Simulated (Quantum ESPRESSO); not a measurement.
# ZrO2 (Fm-3m): a volume series of phonon spectra, part 2 of 8

Wanted: mode Grüneisen parameters of ZrO2 and a free-energy fit over volumes.

Quantum ESPRESSO 7.5; DFT LDA, scalar-relativistic, plane waves, GBRV ultrasoft pseudopotentials.

So far. Step 2 (Probe on a coarse mesh): The start is under -6.3 GPa at this level and looks like an insulator or semiconductor on this mesh.

The database entry behind the starting cell differs from later determinations by our own check (about 0.5 % short), so it need not match the best structure at ambient conditions.

**3. Relaxation**

The vibrations must be taken about the equilibrium of this functional, not about the starting cell, so the structure is relaxed.

relax.in reads:

```
&CONTROL
  calculation   = 'vc-relax'
  prefix        = 'x'
  outdir        = './tmp'
  pseudo_dir    = './pseudo'
  tprnfor       = .true.
  tstress       = .true.
  forc_conv_thr = 2.0d-05
  etot_conv_thr = 1.0d-07
  nstep         = 40
/
&SYSTEM
  ibrav       = 0
  nat         = 3
  ntyp        = 2
  ecutwfc     = 45.0
  ecutrho     = 270.0
  occupations = 'fixed'
  nbnd        = 14
/
&ELECTRONS
  conv_thr         = 1.0d-11
  mixing_beta      = 0.7
  electron_maxstep = 100
/
&IONS
/
&CELL
  press_conv_thr = 0.1
/
ATOMIC_SPECIES
 Zr     91.2240  Zr.upf
 O      15.9990  O.upf
CELL_PARAMETERS angstrom
     0.000000000    2.535000000    2.535000000
     2.535000000    0.000000000    2.535000000
     2.535000000    2.535000000    0.000000000
ATOMIC_POSITIONS crystal
 Zr     0.000000000   0.000000000   0.000000000
 O      0.250000000   0.250000000   0.250000000
 O      0.750000000   0.750000000   0.750000000
K_POINTS automatic
 6 6 6 0 0 0
```

Run with:

```console
$ OMP_NUM_THREADS=1 mpirun -n 8 pw.x -nk 8 -in relax.in > relax.out
```

What it wrote:

```text
[banner, memory and clock lines left out]
Program PWSCF v.7.5

     Message from routine setup:
     using ibrav=0 with symmetry is DISCOURAGED, use correct ibrav instead

     G-vector sticks info

     bravais-lattice index     =            0
     lattice parameter (alat)  =       6.7747  a.u.
     unit-cell volume          =     219.8672 (a.u.)^3
     number of atoms/cell      =            3
     number of atomic types    =            2
     number of electrons       =        24.00
     number of Kohn-Sham states=           14
     kinetic-energy cutoff     =      45.0000  Ry
     charge density cutoff     =     270.0000  Ry
     scf convergence threshold =      1.0E-11
     mixing beta               =       0.7000
     number of iterations used =            8  plain     mixing
     energy convergence thresh.=      1.0E-07
     force convergence thresh. =      2.0E-05
     press convergence thresh. =      1.0E-01
     Exchange-correlation= SLA  PZ   NOGX NOGC
                           (   1   1   0   0   0   0   0)
     nstep                     =           40

     celldm(1)=   6.774727  celldm(2)=   0.000000  celldm(3)=   0.000000
     celldm(4)=   0.000000  celldm(5)=   0.000000  celldm(6)=   0.000000

     crystal axes: (cart. coord. in units of alat)
               a(1) = (   0.000000   0.707107   0.707107 )
               a(2) = (   0.707107   0.000000   0.707107 )
               a(3) = (   0.707107   0.707107   0.000000 )

     reciprocal axes: (cart. coord. in units 2 pi/alat)
               b(1) = ( -0.707107  0.707107  0.707107 )
               b(2) = (  0.707107 -0.707107  0.707107 )
               b(3) = (  0.707107  0.707107 -0.707107 )

     PseudoPot. # 1 for Zr read from file:
     ./pseudo/Zr.upf
     Pseudo is Ultrasoft + core correction, Zval = 12.0
     Using radial grid of  887 points,  6 beta functions with:
                l(1) =   0
                l(2) =   0
                l(3) =   1
                l(4) =   1
                l(5) =   2
                l(6) =   2
     Q(r) pseudized with  6 coefficients,  rinner =    1.200   1.200   1.200
                                                       1.200   1.200

     PseudoPot. # 2 for O  read from file:
     ./pseudo/O.upf
     Pseudo is Ultrasoft + core correction, Zval =  6.0
     Using radial grid of  737 points,  5 beta functions with:
                l(1) =   0
                l(2) =   0
                l(3) =   1
                l(4) =   1
                l(5) =   2
     Q(r) pseudized with  8 coefficients,  rinner =    0.900   0.900   0.900
                                                       0.900   0.900

     atomic species   valence    mass     pseudopotential
     Zr               12.00    91.22400     Zr( 1.00)
     O                 6.00    15.99900     O ( 1.00)

     48 Sym. Ops., with inversion, found

   Cartesian axes

     site n.     atom                  positions (alat units)
         1        Zr     tau(   1) = (   0.0000000   0.0000000   0.0000000  )
         2        O      tau(   2) = (   0.3535534   0.3535534   0.3535534  )
         3        O      tau(   3) = (   1.0606602   1.0606602   1.0606602  )

     number of k points=    16
                       cart. coord. in units 2pi/alat
        k(    1) = (   0.0000000   0.0000000   0.0000000), wk =   0.0092593
        k(    2) = (   0.1178511   0.1178511  -0.1178511), wk =   0.0740741
        k(    3) = (   0.2357023   0.2357023  -0.2357023), wk =   0.0740741
        k(    4) = (  -0.3535534  -0.3535534   0.3535534), wk =   0.0370370
        k(    5) = (   0.2357023   0.0000000  -0.0000000), wk =   0.0555556
        k(    6) = (   0.3535534   0.1178511  -0.1178511), wk =   0.2222222
        k(    7) = (  -0.2357023  -0.4714045   0.4714045), wk =   0.2222222
        k(    8) = (  -0.1178511  -0.3535534   0.3535534), wk =   0.2222222
        k(    9) = (   0.0000000  -0.2357023   0.2357023), wk =   0.1111111
        k(   10) = (   0.4714045   0.0000000  -0.0000000), wk =   0.0555556
        k(   11) = (  -0.1178511  -0.5892557   0.5892557), wk =   0.2222222
        k(   12) = (  -0.0000000  -0.4714045   0.4714045), wk =   0.1111111
        k(   13) = (  -0.7071068   0.0000000   0.0000000), wk =   0.0277778
        k(   14) = (  -0.2357023  -0.4714045   0.7071068), wk =   0.2222222
        k(   15) = (  -0.1178511  -0.3535534   0.5892557), wk =   0.2222222
        k(   16) = (  -0.7071068   0.2357023   0.0000000), wk =   0.1111111

     Dense  grid:    16457 G-vectors     FFT dimensions: (  36,  36,  36)

     Smooth grid:     8873 G-vectors     FFT dimensions: (  30,  30,  30)

     Check: negative core charge=   -0.000003

     Initial potential from superposition of free atoms

     starting charge      23.9982, renormalised to      24.0000

     negative rho (up, down):  6.076E-02 0.000E+00
     Starting wfcs are   21 randomized atomic wfcs

     per-process dynamical memory:    23.0 Mb

     Self-consistent Calculation

     iteration #  1     ecut=    45.00 Ry     beta= 0.70
     Davidson diagonalization with overlap
     ethr =  1.00E-02,  avg # of iterations =  2.0

     negative rho (up, down):  6.309E-02 0.000E+00

     total energy              =    -163.80544022 Ry
     estimated scf accuracy    <       1.09932081 Ry

     iteration #  2     ecut=    45.00 Ry     beta= 0.70
     Davidson diagonalization with overlap
     ethr =  4.58E-03,  avg # of iterations =  4.1

     negative rho (up, down):  6.324E-02 0.000E+00

     total energy              =    -163.77561015 Ry
     estimated scf accuracy    <       2.75549115 Ry

     iteration #  3     ecut=    45.00 Ry     beta= 0.70
     Davidson diagonalization with overlap
     ethr =  4.58E-03,  avg # of iterations =  2.8

     negative rho (up, down):  6.365E-02 0.000E+00

     total energy              =    -164.35669251 Ry
     estimated scf accuracy    <       0.01780199 Ry

     iteration #  4     ecut=    45.00 Ry     beta= 0.70
     Davidson diagonalization with overlap
     ethr =  7.42E-05,  avg # of iterations =  3.2

     negative rho (up, down):  6.452E-02 0.000E+00

     total energy              =    -164.35496828 Ry
     estimated scf accuracy    <       0.01271684 Ry

     iteration #  5     ecut=    45.00 Ry     beta= 0.70
     Davidson diagonalization with overlap
     ethr =  5.30E-05,  avg # of iterations =  2.4

     negative rho (up, down):  6.486E-02 0.000E+00

     total energy              =    -164.35809400 Ry
     estimated scf accuracy    <       0.00028471 Ry

     iteration #  6     ecut=    45.00 Ry     beta= 0.70
     Davidson diagonalization with overlap
[...]
l(1) =   0
                l(2) =   0
                l(3) =   1
                l(4) =   1
                l(5) =   2
     Q(r) pseudized with  8 coefficients,  rinner =    0.900   0.900   0.900
                                                       0.900   0.900

     atomic species   valence    mass     pseudopotential
     Zr               12.00    91.22400     Zr( 1.00)
     O                 6.00    15.99900     O ( 1.00)

     48 Sym. Ops., with inversion, found

   Cartesian axes

     site n.     atom                  positions (alat units)
         1        Zr     tau(   1) = (   0.0000000   0.0000000  -0.0000000  )
         2        O      tau(   2) = (   0.3506409   0.3506409   0.3506409  )
         3        O      tau(   3) = (   1.0519226   1.0519226   1.0519226  )

     number of k points=    16
                       cart. coord. in units 2pi/alat
[...]
k(    9) = (   0.0000000  -0.2376601   0.2376601), wk =   0.1111111
        k(   10) = (   0.4753201  -0.0000000   0.0000000), wk =   0.0555556
        k(   11) = (  -0.1188300  -0.5941502   0.5941502), wk =   0.2222222
        k(   12) = (  -0.0000000  -0.4753201   0.4753201), wk =   0.1111111
        k(   13) = (  -0.7129802  -0.0000000   0.0000000), wk =   0.0277778
        k(   14) = (  -0.2376601  -0.4753201   0.7129802), wk =   0.2222222
        k(   15) = (  -0.1188300  -0.3564901   0.5941502), wk =   0.2222222
        k(   16) = (  -0.7129802   0.2376601   0.0000000), wk =   0.1111111

     Dense  grid:    16145 G-vectors     FFT dimensions: (  36,  36,  36)

     Smooth grid:     8801 G-vectors     FFT dimensions: (  30,  30,  30)

     Check: negative core charge=   -0.000003

     Initial potential from superposition of free atoms

     starting charge      23.9982, renormalised to      24.0000

[...]
Starting wfcs are   21 randomized atomic wfcs

     per-process dynamical memory:    28.8 Mb

     Self-consistent Calculation

[...]
total energy              =    -164.35921694 Ry
[...]
iteration # 12     ecut=    45.00 Ry     beta= 0.70
     Davidson diagonalization with overlap
     ethr =  1.51E-12,  avg # of iterations =  2.2

[...]
total energy              =    -164.35921694 Ry
     estimated scf accuracy    <          4.6E-10 Ry

     iteration # 13     ecut=    45.00 Ry     beta= 0.70
     Davidson diagonalization with overlap
     ethr =  1.51E-12,  avg # of iterations =  3.9

[...]
total energy              =    -164.35921694 Ry
     estimated scf accuracy    <          1.0E-09 Ry

     iteration # 14     ecut=    45.00 Ry     beta= 0.70
     Davidson diagonalization with overlap
     ethr =  1.51E-12,  avg # of iterations =  2.4

     negative rho (up, down):  6.454E-02 0.000E+00

     total energy              =    -164.35921694 Ry
     estimated scf accuracy    <          1.3E-10 Ry

     iteration # 15     ecut=    45.00 Ry     beta= 0.70
     Davidson diagonalization with overlap
     ethr =  5.49E-13,  avg # of iterations =  3.3

     negative rho (up, down):  6.454E-02 0.000E+00

     total energy              =    -164.35921694 Ry
     estimated scf accuracy    <          3.1E-11 Ry

     iteration # 16     ecut=    45.00 Ry     beta= 0.70
     Davidson diagonalization with overlap
     ethr =  1.29E-13,  avg # of iterations =  2.6

     negative rho (up, down):  6.454E-02 0.000E+00

     total energy              =    -164.35921694 Ry
     estimated scf accuracy    <          1.1E-12 Ry

     iteration # 17     ecut=    45.00 Ry     beta= 0.70
     Davidson diagonalization with overlap
     ethr =  1.00E-13,  avg # of iterations =  1.0

     negative rho (up, down):  6.454E-02 0.000E+00

     total energy              =    -164.35921694 Ry
     estimated scf accuracy    <          2.2E-12 Ry

     iteration # 18     ecut=    45.00 Ry     beta= 0.70
     Davidson diagonalization with overlap
     ethr =  1.00E-13,  avg # of iterations =  1.0

     negative rho (up, down):  6.454E-02 0.000E+00

     total energy              =    -164.35921694 Ry
     estimated scf accuracy    <          2.4E-13 Ry

     iteration # 19     ecut=    45.00 Ry     beta= 0.70
     Davidson diagonalization with overlap
     ethr =  1.00E-13,  avg # of iterations =  1.0

     negative rho (up, down):  6.454E-02 0.000E+00

     End of self-consistent calculation

          k = 0.0000 0.0000 0.0000 (  1067 PWs)   bands (ev):

[...]
k = 0.1188 0.1188-0.1188 (  1092 PWs)   bands (ev):

[...]
k = 0.2377 0.2377-0.2377 (  1089 PWs)   bands (ev):

[...]
k =-0.3565-0.3565 0.3565 (  1104 PWs)   bands (ev):

[...]
k = 0.2377-0.0000 0.0000 (  1094 PWs)   bands (ev):

[...]
k = 0.3565 0.1188-0.1188 (  1083 PWs)   bands (ev):

[...]
k =-0.2377-0.4753 0.4753 (  1095 PWs)   bands (ev):

[...]
k =-0.1188-0.3565 0.3565 (  1095 PWs)   bands (ev):

[...]
k = 0.0000-0.2377 0.2377 (  1089 PWs)   bands (ev):

   -35.1786 -13.5364 -13.2415 -13.1381  -4.6478  -3.3763   7.4525   7.7891
[...]
k = 0.4753-0.0000 0.0000 (  1078 PWs)   bands (ev):

   -35.1541 -13.7893 -13.2610 -13.2610  -3.8560  -3.8244   7.3525   8.3396
[...]
k =-0.1188-0.5942 0.5942 (  1100 PWs)   bands (ev):

   -35.1393 -13.8716 -13.3959 -13.2819  -3.9784  -3.4185   6.8198   8.7987
[...]
k =-0.0000-0.4753 0.4753 (  1113 PWs)   bands (ev):

   -35.1392 -13.6933 -13.6275 -13.2449  -3.8759  -3.4979   7.2604   8.6475
     9.3883   9.7027  11.3971  11.8275  16.4961  17.3682

          k =-0.7130-0.0000 0.0000 (  1106 PWs)   bands (ev):

   -35.1344 -13.9812 -13.3135 -13.3135  -4.1451  -3.1706   6.2402   9.2575
     9.2575  10.9239  10.9239  12.4973  16.2883  17.3588

          k =-0.2377-0.4753 0.7130 (  1094 PWs)   bands (ev):

   -35.1491 -13.7538 -13.4111 -13.2383  -3.8444  -3.7260   7.5882   8.2804
     8.7587  10.6345  10.9248  11.7047  16.6105  17.0964

          k =-0.1188-0.3565 0.5942 (  1090 PWs)   bands (ev):

   -35.1392 -13.7452 -13.5513 -13.2693  -3.8682  -3.5055   7.5812   7.9899
     9.3790  10.2107  11.3439  11.7088  16.7892  17.1078

          k =-0.7130 0.2377 0.0000 (  1098 PWs)   bands (ev):

   -35.1343 -13.8265 -13.4937 -13.3175  -3.8845  -3.3983   6.8697   8.3447
     9.6329  10.4629  11.0257  12.3401  16.7573  17.3000

     highest occupied, lowest unoccupied level (ev):    12.4973   15.8461

!    total energy              =    -164.35921694 Ry
     estimated scf accuracy    <          5.4E-14 Ry

     The total energy is the sum of the following terms:
     one-electron contribution =     -21.61935637 Ry
     hartree contribution      =      26.39334388 Ry
     xc contribution           =     -32.34615656 Ry
     ewald contribution        =    -136.78704789 Ry

     convergence has been achieved in  19 iterations

     negative rho (up, down):  6.454E-02 0.000E+00

     Forces acting on atoms (cartesian axes, Ry/au):

     atom    1 type  1   force =    -0.00000000   -0.00000000   -0.00000000
     atom    2 type  2   force =    -0.00000000    0.00000000    0.00000000
     atom    3 type  2   force =     0.00000000   -0.00000000   -0.00000000

     Total force =     0.000000     Total SCF correction =     0.000000

     Computing stress (Cartesian axis) and pressure

     negative rho (up, down):  6.454E-02 0.000E+00
          total   stress  (Ry/bohr**3)                   (kbar)     P=        0.33
   0.00000221  -0.00000000  -0.00000000            0.33       -0.00       -0.00
  -0.00000000   0.00000221  -0.00000000           -0.00        0.33       -0.00
  -0.00000000  -0.00000000   0.00000221           -0.00       -0.00        0.33

     XML data file, charge density, pseudopotentials, collected wavefunctions
```

Wall time 5.9 s (8 MPI ranks of Arm Neoverse V2, shared host).

Step by step:

| step | energy less that of the first step (eV) | largest force (eV/Å) | volume (Å³) |
| --- | --- | --- | --- |
| 1 | 0.0000 | 0.0000 | 32.58 |
| 2 | -0.0143 | 0.0000 | 31.54 |
| 3 | -0.0159 | 0.0000 | 31.79 |
| 4 | -0.0160 | 0.0000 | 31.78 |
| 5 | -0.0160 | 0.0000 | 31.78 |
| 6 | -0.0152 | 0.0000 | 31.78 |

| conventional cell, symmetrised | before | after | change |
| --- | --- | --- | --- |
| a (Å) | 5.070 | 5.028 | -0.8 % |
| b (Å) | 5.070 | 5.028 | -0.8 % |
| c (Å) | 5.070 | 5.028 | -0.8 % |
| volume (Å³/atom) | 10.86 | 10.59 | -2.5 % |

The relaxed structure:

```
Zr O
1.0
     0.00000    2.51412    2.51412
     2.51412    0.00000    2.51412
     2.51412    2.51412    0.00000
Zr O
1 2
Direct
  0.00000 0.00000 0.00000
  0.25000 0.25000 0.25000
  0.75000 0.75000 0.75000
```

This step gave:

| Property | Result |
| --- | --- |
| volume per atom | 10.59 Å³ |
| pressure | 0.033 GPa |
| gap on the k-mesh | 3.349 eV |

After the last step pw.x solved the final cell once more on a basis chosen for it, which moves the energy without moving the atoms.

(Part 2 of 8 ends here.)

[Logs are printed without paths, hosts, clocks, repeated set-up lines and the standing remarks that a program may print on its own settings, such as how far it seeks lower states.]

[Hosts, paths, dates, database ids (printed as entryN), source tags and the programs' standing remarks are cut or masked in the printed files.]

[A step with changed settings may run another functional than the one named; its input shows which.]

[Of the runs on displaced cells, only some may be shown.]
